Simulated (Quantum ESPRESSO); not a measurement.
**BN (P6_3/mmc): modes at Γ and the response to a field**

Aim: the zone-centre modes of BN (P6_3/mmc).

Method: DFT PBEsol, scalar-relativistic, plane waves, PseudoDojo norm-conserving pseudopotentials, in Quantum ESPRESSO 7.5.

The database entry behind the starting cell differs from later determinations by our own check (about 0.3 % short, minor phase), so it need not match the best structure at ambient conditions.

### 1. The starting structure

It takes space group P6_3/mmc (No. 194, hexagonal). The conventional cell has a = 2.498 Å, b = 2.498 Å, c = 6.636 Å, α = 90.00°, β = 90.00°, γ = 120.00°. Nearest to B lie 3 N at 1.44 Å. Nearest to N lie 3 B at 1.44 Å. Farther neighbours and most contacts between anions are not listed.

### 2. A first look

A cheap run with smearing and empty bands tells whether the crystal has a gap, which decides between fixed occupations and smearing later on.

probe.in

```
&control
   calculation = 'scf'
   prefix = 'x'
   outdir = './tmp'
   pseudo_dir = './pseudo'
   tprnfor = .true.
   tstress = .true.
   verbosity = 'high'
/
&system
   ibrav = 4
   celldm(1) = 4.72098939
   celldm(3) = 2.65614993
   nat = 4
   ntyp = 2
   ecutwfc = 92.0
   occupations = 'smearing'
   smearing = 'gaussian'
   degauss = 0.01
/
&electrons
   conv_thr = 1.0d-07
   mixing_beta = 0.7
   electron_maxstep = 100
/
ATOMIC_SPECIES
 B      10.8100  B.upf
 N      14.0070  N.upf
ATOMIC_POSITIONS crystal
 B      0.333333330   0.666666670   0.250000000
 B      0.666666670   0.333333330   0.750000000
 N      0.333333330   0.666666670   0.750000000
 N      0.666666670   0.333333330   0.250000000
K_POINTS automatic
 9 9 4 0 0 0
```

Started as:

```
OMP_NUM_THREADS=1 mpirun -n 4 pw.x -nk 4 -in probe.in > probe.out
```

What it wrote:

```text
[banners, grids, parts of the stress and lines that vanish by symmetry left out]
Program PWSCF v.7.5
     bravais-lattice index     =            4
     lattice parameter (alat)  =       4.7210  a.u.
[...]
kinetic-energy cutoff     =      92.0000  Ry
     charge density cutoff     =     368.0000  Ry
     scf convergence threshold =      1.0E-07
[...]
Exchange-correlation= PBESOL
                           (   1   4  10   8   0   0   0)
[...]
24 Sym. Ops., with inversion, found (12 have fractional translation)
[...]
(     0          1          0      )
                  (     0          0          1      )
[...]
(  0.0000000  1.0000000  0.0000000 )
                  (  0.0000000  0.0000000  1.0000000 )
[...]
(     0         -1          0      )       ( -0.0000000 )
[...]
(  0.0000000  0.0000000  1.0000000 )
[...]
number of k points=    36  Gaussian smearing, width (Ry)=  0.0100
[...]
c_bands:  1 eigenvalues not converged
     c_bands:  1 eigenvalues not converged
[...]
End of self-consistent calculation
[...]
the Fermi energy is     6.6038 ev
!    total energy              =     -53.47874920 Ry
[...]
convergence has been achieved in   7 iterations
[...]
atom    1 type  1   force =     0.00000000    0.00000000    0.00000000
     atom    2 type  1   force =     0.00000000    0.00000000   -0.00000000
     atom    3 type  2   force =     0.00000000    0.00000000   -0.00000000
     atom    4 type  2   force =     0.00000000   -0.00000000    0.00000000
[...]
Total force =     0.000000     Total SCF correction =     0.000000
[...]
total   stress  (Ry/bohr**3)                   (kbar)     P=       25.03
[...]
XML data file, charge density, pseudopotentials, collected wavefunctions

   JOB DONE.
```

Wall time 5.1 s (4 MPI ranks of AMD EPYC 7B13 (Zen 3), shared host); 19 s of CPU time.

Numbers from this step:

| Property | Result |
| --- | --- |
| volume per atom | 8.967 Å³ |
| pressure | 2.503 GPa |
| gap on the k-mesh | 4.335 eV |

A gap of 4.3 eV opens on this mesh, so the crystal is taken as an insulator; the start stands at 2.5 GPa.

### 3. Relaxing the cell and atoms

The relaxation runs at a cutoff a fifth above that of the response, since stress converges more slowly with the basis than frequencies do. Forces and stress are brought to rest with tight thresholds.

relax.in

```
&control
   calculation = 'vc-relax'
   prefix = 'x'
   outdir = './tmp'
   pseudo_dir = './pseudo'
   tprnfor = .true.
   tstress = .true.
   forc_conv_thr = 2.0d-05
   etot_conv_thr = 1.0d-07
   nstep = 40
/
&system
   ibrav = 4
   celldm(1) = 4.72098939
   celldm(3) = 2.65614993
   nat = 4
   ntyp = 2
   ecutwfc = 110
   occupations = 'fixed'
   nbnd = 10
/
&electrons
   conv_thr = 1.0d-11
   mixing_beta = 0.7
   electron_maxstep = 100
/
&ions
/
&cell
   press_conv_thr = 0.2
/
ATOMIC_SPECIES
 B      10.8100  B.upf
 N      14.0070  N.upf
ATOMIC_POSITIONS crystal
 B      0.333333330   0.666666670   0.250000000
 B      0.666666670   0.333333330   0.750000000
 N      0.333333330   0.666666670   0.750000000
 N      0.666666670   0.333333330   0.250000000
K_POINTS automatic
 9 9 4 0 0 0
```

Started as:

```
OMP_NUM_THREADS=1 mpirun -n 4 pw.x -nk 4 -in relax.in > relax.out
```

What it wrote:

```text
[banners, grids, parts of the stress and lines that vanish by symmetry left out]
[banner, memory and clock lines left out]
Program PWSCF v.7.5

[...]
kinetic-energy cutoff     =     110.0000  Ry
     charge density cutoff     =     440.0000  Ry
     scf convergence threshold =      1.0E-11
[...]
energy convergence thresh.=      1.0E-07
     force convergence thresh. =      2.0E-05
     press convergence thresh. =      2.0E-01
     Exchange-correlation= PBESOL
                           (   1   4  10   8   0   0   0)
[...]
24 Sym. Ops., with inversion, found (12 have fractional translation)
[...]
number of k points=    36
[...]
End of self-consistent calculation
[...]
highest occupied, lowest unoccupied level (ev):     4.6988    9.0333
!    total energy              =     -53.47880506 Ry
[...]
convergence has been achieved in  17 iterations
[...]
atom    1 type  1   force =    -0.00000000   -0.00000000    0.00000000
     atom    2 type  1   force =     0.00000000    0.00000000   -0.00000000
     atom    3 type  2   force =    -0.00000000    0.00000000    0.00000000
     atom    4 type  2   force =     0.00000000   -0.00000000   -0.00000000
     Total force =     0.000000     Total SCF correction =     0.000000
[...]
total   stress  (Ry/bohr**3)                   (kbar)     P=       25.40
[...]
number of bfgs steps    =   0
[...]
CELL_PARAMETERS (alat=  4.72098939)
[...]
ATOMIC_POSITIONS (crystal)
B                0.3333333300        0.6666666700        0.2500000000
B                0.6666666700        0.3333333300        0.7500000000
N                0.3333333300        0.6666666700        0.7500000000
N                0.6666666700        0.3333333300        0.2500000000
[...]
New effective cutoffs (rho, wfc):  437.82  109.61
[...]
End of self-consistent calculation
[...]
highest occupied, lowest unoccupied level (ev):     4.5827    8.8883
!    total energy              =     -53.47887420 Ry
[...]
convergence has been achieved in   9 iterations
[...]
atom    1 type  1   force =     0.00000000    0.00000000   -0.00000000
     atom    2 type  1   force =    -0.00000000   -0.00000000   -0.00000000
     atom    3 type  2   force =    -0.00000000   -0.00000000   -0.00000000
     atom    4 type  2   force =     0.00000000   -0.00000000    0.00000000
     Total force =     0.000000     Total SCF correction =     0.000000
[...]
total   stress  (Ry/bohr**3)                   (kbar)     P=      -15.80
[...]
number of bfgs steps    =   1
[...]
CELL_PARAMETERS (alat=  4.72098939)
[...]
ATOMIC_POSITIONS (crystal)
[...]
New effective cutoffs (rho, wfc):  437.31  109.44
[...]
End of self-consistent calculation
[...]
highest occupied, lowest unoccupied level (ev):     4.6172    8.9373
!    total energy              =     -53.47900825 Ry
[...]
convergence has been achieved in  13 iterations
[...]
atom    1 type  1   force =    -0.00000000    0.00000000    0.00000000
     atom    2 type  1   force =    -0.00000000   -0.00000000   -0.00000000
     atom    3 type  2   force =     0.00000000    0.00000000   -0.00000000
     atom    4 type  2   force =    -0.00000000   -0.00000000    0.00000000
     Total force =     0.000000     Total SCF correction =     0.000000
[...]
total   stress  (Ry/bohr**3)                   (kbar)     P=        1.82
[...]
number of bfgs steps    =   7
[...]
highest occupied, lowest unoccupied level (ev):     4.2658    8.6335
!    total energy              =     -53.47930121 Ry
[...]
convergence has been achieved in  11 iterations
[...]
Total force =     0.000000     Total SCF correction =     0.000000
[...]
total   stress  (Ry/bohr**3)                   (kbar)     P=        2.21
[...]
number of bfgs steps    =   8
[...]
highest occupied, lowest unoccupied level (ev):     4.1302    8.5154
!    total energy              =     -53.47932967 Ry
[...]
convergence has been achieved in  12 iterations
[...]
Total force =     0.000000     Total SCF correction =     0.000000
[...]
total   stress  (Ry/bohr**3)                   (kbar)     P=        0.37
[...]
number of bfgs steps    =   9
[...]
New effective cutoffs (rho, wfc):  435.97  109.30
[...]
highest occupied, lowest unoccupied level (ev):     4.0978    8.4873
!    total energy              =     -53.47933098 Ry
[...]
convergence has been achieved in   8 iterations
[...]
Total force =     0.000000     Total SCF correction =     0.000000
[...]
total   stress  (Ry/bohr**3)                   (kbar)     P=       -0.01
[...]
number of bfgs steps    =  10
[...]
CELL_PARAMETERS (alat=  4.72098939)
[...]
ATOMIC_POSITIONS (crystal)
[...]
New effective cutoffs (rho, wfc):  435.96  109.30
[...]
End of self-consistent calculation
[...]
highest occupied, lowest unoccupied level (ev):     4.0925    8.4828
!    total energy              =     -53.47933101 Ry
[...]
convergence has been achieved in   6 iterations
[...]
atom    1 type  1   force =     0.00000000    0.00000000    0.00000000
     atom    2 type  1   force =    -0.00000000   -0.00000000    0.00000000
     atom    3 type  2   force =    -0.00000000    0.00000000   -0.00000000
     atom    4 type  2   force =     0.00000000    0.00000000    0.00000000
     Total force =     0.000000     Total SCF correction =     0.000000
[...]
total   stress  (Ry/bohr**3)                   (kbar)     P=       -0.04
[...]
bfgs converged in  12 scf cycles and  11 bfgs steps
[...]
End of BFGS Geometry Optimization
     Final enthalpy           =     -53.4793310103 Ry
     File ./tmp/x.bfgs deleted, as requested
[...]
CELL_PARAMETERS (alat=  4.72098939)
[...]
ATOMIC_POSITIONS (crystal)
[...]
N                0.3333333300        0.6666666700        0.7500000000
N                0.6666666700        0.3333333300        0.2500000000
[...]
Final scf calculation at the relaxed structure.
[...]
kinetic-energy cutoff     =     110.0000  Ry
     charge density cutoff     =     440.0000  Ry
     scf convergence threshold =      1.0E-13
[...]
press convergence thresh. =      2.0E-01
     Exchange-correlation= PBESOL
                           (   1   4  10   8   0   0   0)
[...]
24 Sym. Ops., with inversion, found (12 have fractional translation)
[...]
number of k points=    36
[...]
c_bands:  2 eigenvalues not converged
     c_bands:  1 eigenvalues not converged
[...]
End of self-consistent calculation
[...]
highest occupied, lowest unoccupied level (ev):     4.0925    8.4828
!    total energy              =     -53.47934187 Ry
[...]
convergence has been achieved in  18 iterations
[...]
atom    1 type  1   force =     0.00000000    0.00000000    0.00000000
     atom    2 type  1   force =     0.00000000    0.00000000   -0.00000000
     atom    3 type  2   force =     0.00000000    0.00000000   -0.00000000
     atom    4 type  2   force =    -0.00000000   -0.00000000    0.00000000
     Total force =     0.000000     Total SCF correction =     0.000000
[...]
total   stress  (Ry/bohr**3)                   (kbar)     P=        0.00
[...]
XML data file, charge density, pseudopotentials, collected wavefunctions
```

The job ended after 72 s (4 MPI ranks).

Step by step:

```tsv
step	energy less that of the first step (eV)	largest force (eV/Å)	pressure (GPa)	volume (Å³)
1	0.0000	0.0000	2.54	35.87
2	-0.0009	0.0000	-1.58	36.33
3	-0.0028	0.0000	0.18	36.18
4	-0.0031	0.0000	0.36	36.23
5	-0.0035	0.0000	0.46	36.31
6	-0.0041	0.0000	0.49	36.44
7	-0.0049	0.0000	0.47	36.65
8	-0.0058	0.0000	0.39	36.97
9	-0.0068	0.0000	0.22	37.45
10	-0.0071	0.0000	0.04	37.96
11	-0.0072	0.0000	0.00	38.09
12	-0.0072	0.0000	0.00	38.11
13	-0.0073	0.0000	0.00	38.11
```

```tsv
conventional cell, symmetrised	before	after	change
a (Å)	2.498	2.506	+0.3 %
b (Å)	2.498	2.506	+0.3 %
c (Å)	6.636	7.008	+5.6 %
volume (Å³/atom)	8.97	9.53	+6.2 %
```

The relaxed structure:

```cif
data_structure
_symmetry_space_group_name_H-M 'P 1'
_symmetry_Int_Tables_number 1
_cell_length_a 2.5057
_cell_length_b 2.5057
_cell_length_c 7.0085
_cell_angle_alpha 90.000
_cell_angle_beta 90.000
_cell_angle_gamma 120.000
_cell_volume 38.11
loop_
_atom_site_label
_atom_site_type_symbol
_atom_site_fract_x
_atom_site_fract_y
_atom_site_fract_z
_atom_site_occupancy
B1 B 0.33333 0.66667 0.25000 1
B2 B 0.66667 0.33333 0.75000 1
N3 N 0.33333 0.66667 0.75000 1
N4 N 0.66667 0.33333 0.25000 1
```

The last row of the table of steps is pw.x's closing run on a basis chosen anew for the final cell, so its energy can jump.

Read from the output:

| Item | Value |
| --- | --- |
| volume per atom | 9.527 Å³ |
| pressure | 3.33e-4 GPa |
| gap on the k-mesh | 4.390 eV |

The volume changes by +6.2 % from the cell with which this run began.

### 4. Ground state

The response is built on this ground state, so it is converged far tighter than an energy would need. With a gap, occupations are fixed, which also allows the response to an electric field.

scf.in

```
&control
   calculation = 'scf'
   prefix = 'x'
   outdir = './tmp'
   pseudo_dir = './pseudo'
   tprnfor = .true.
   tstress = .true.
/
&system
   ibrav = 4
   celldm(1) = 4.73508646
   celldm(3) = 2.7970213
   nat = 4
   ntyp = 2
   ecutwfc = 92.0
   occupations = 'fixed'
   nbnd = 10
/
&electrons
   conv_thr = 1.0d-12
   mixing_beta = 0.7
   electron_maxstep = 100
/
ATOMIC_SPECIES
 B      10.8100  B.upf
 N      14.0070  N.upf
ATOMIC_POSITIONS crystal
 B      0.333333333   0.666666667   0.250000000
 B      0.666666667   0.333333333   0.750000000
 N      0.333333333   0.666666667   0.750000000
 N      0.666666667   0.333333333   0.250000000
K_POINTS automatic
 12 12 4 0 0 0
```

Started as:

```
OMP_NUM_THREADS=1 mpirun -n 4 pw.x -nk 4 -in scf.in > scf.out
```

What it wrote:

```text
[banners, grids, parts of the stress and lines that vanish by symmetry left out]
[banner, memory and clock lines left out]
Program PWSCF v.7.5

[...]
kinetic-energy cutoff     =      92.0000  Ry
     charge density cutoff     =     368.0000  Ry
     scf convergence threshold =      1.0E-12
[...]
Exchange-correlation= PBESOL
                           (   1   4  10   8   0   0   0)
[...]
24 Sym. Ops., with inversion, found (12 have fractional translation)
[...]
number of k points=    57
[...]
End of self-consistent calculation
[...]
highest occupied, lowest unoccupied level (ev):     4.0926    8.3736
!    total energy              =     -53.47928608 Ry
[...]
convergence has been achieved in  22 iterations
[...]
atom    1 type  1   force =     0.00000000   -0.00000000    0.00000000
     atom    2 type  1   force =    -0.00000000    0.00000000    0.00000000
     atom    3 type  2   force =    -0.00000000    0.00000000   -0.00000000
     atom    4 type  2   force =     0.00000000   -0.00000000   -0.00000000
     Total force =     0.000000     Total SCF correction =     0.000000
[...]
total   stress  (Ry/bohr**3)                   (kbar)     P=        0.01
[...]
XML data file, charge density, pseudopotentials, collected wavefunctions
```

Run time: 14 s. Hardware: 4 MPI ranks; 54 s of CPU time.

This step gave:

| Item | Value |
| --- | --- |
| pressure | 6.67e-4 GPa |
| gap on the k-mesh | 4.281 eV |

The cell stands at 6.7e-4 GPa, close enough for phonons.

[end of part 1 of 4]

[Host names and launcher messages were left out of these logs when they were recorded.]

[Logs are printed without paths, hosts, clocks, repeated set-up lines and the standing remarks that a program may print on its own settings, such as how far it seeks lower states.]

[Hosts, paths, dates, database ids (printed as entryN), source tags and the programs' standing remarks are cut or masked in the printed files.]
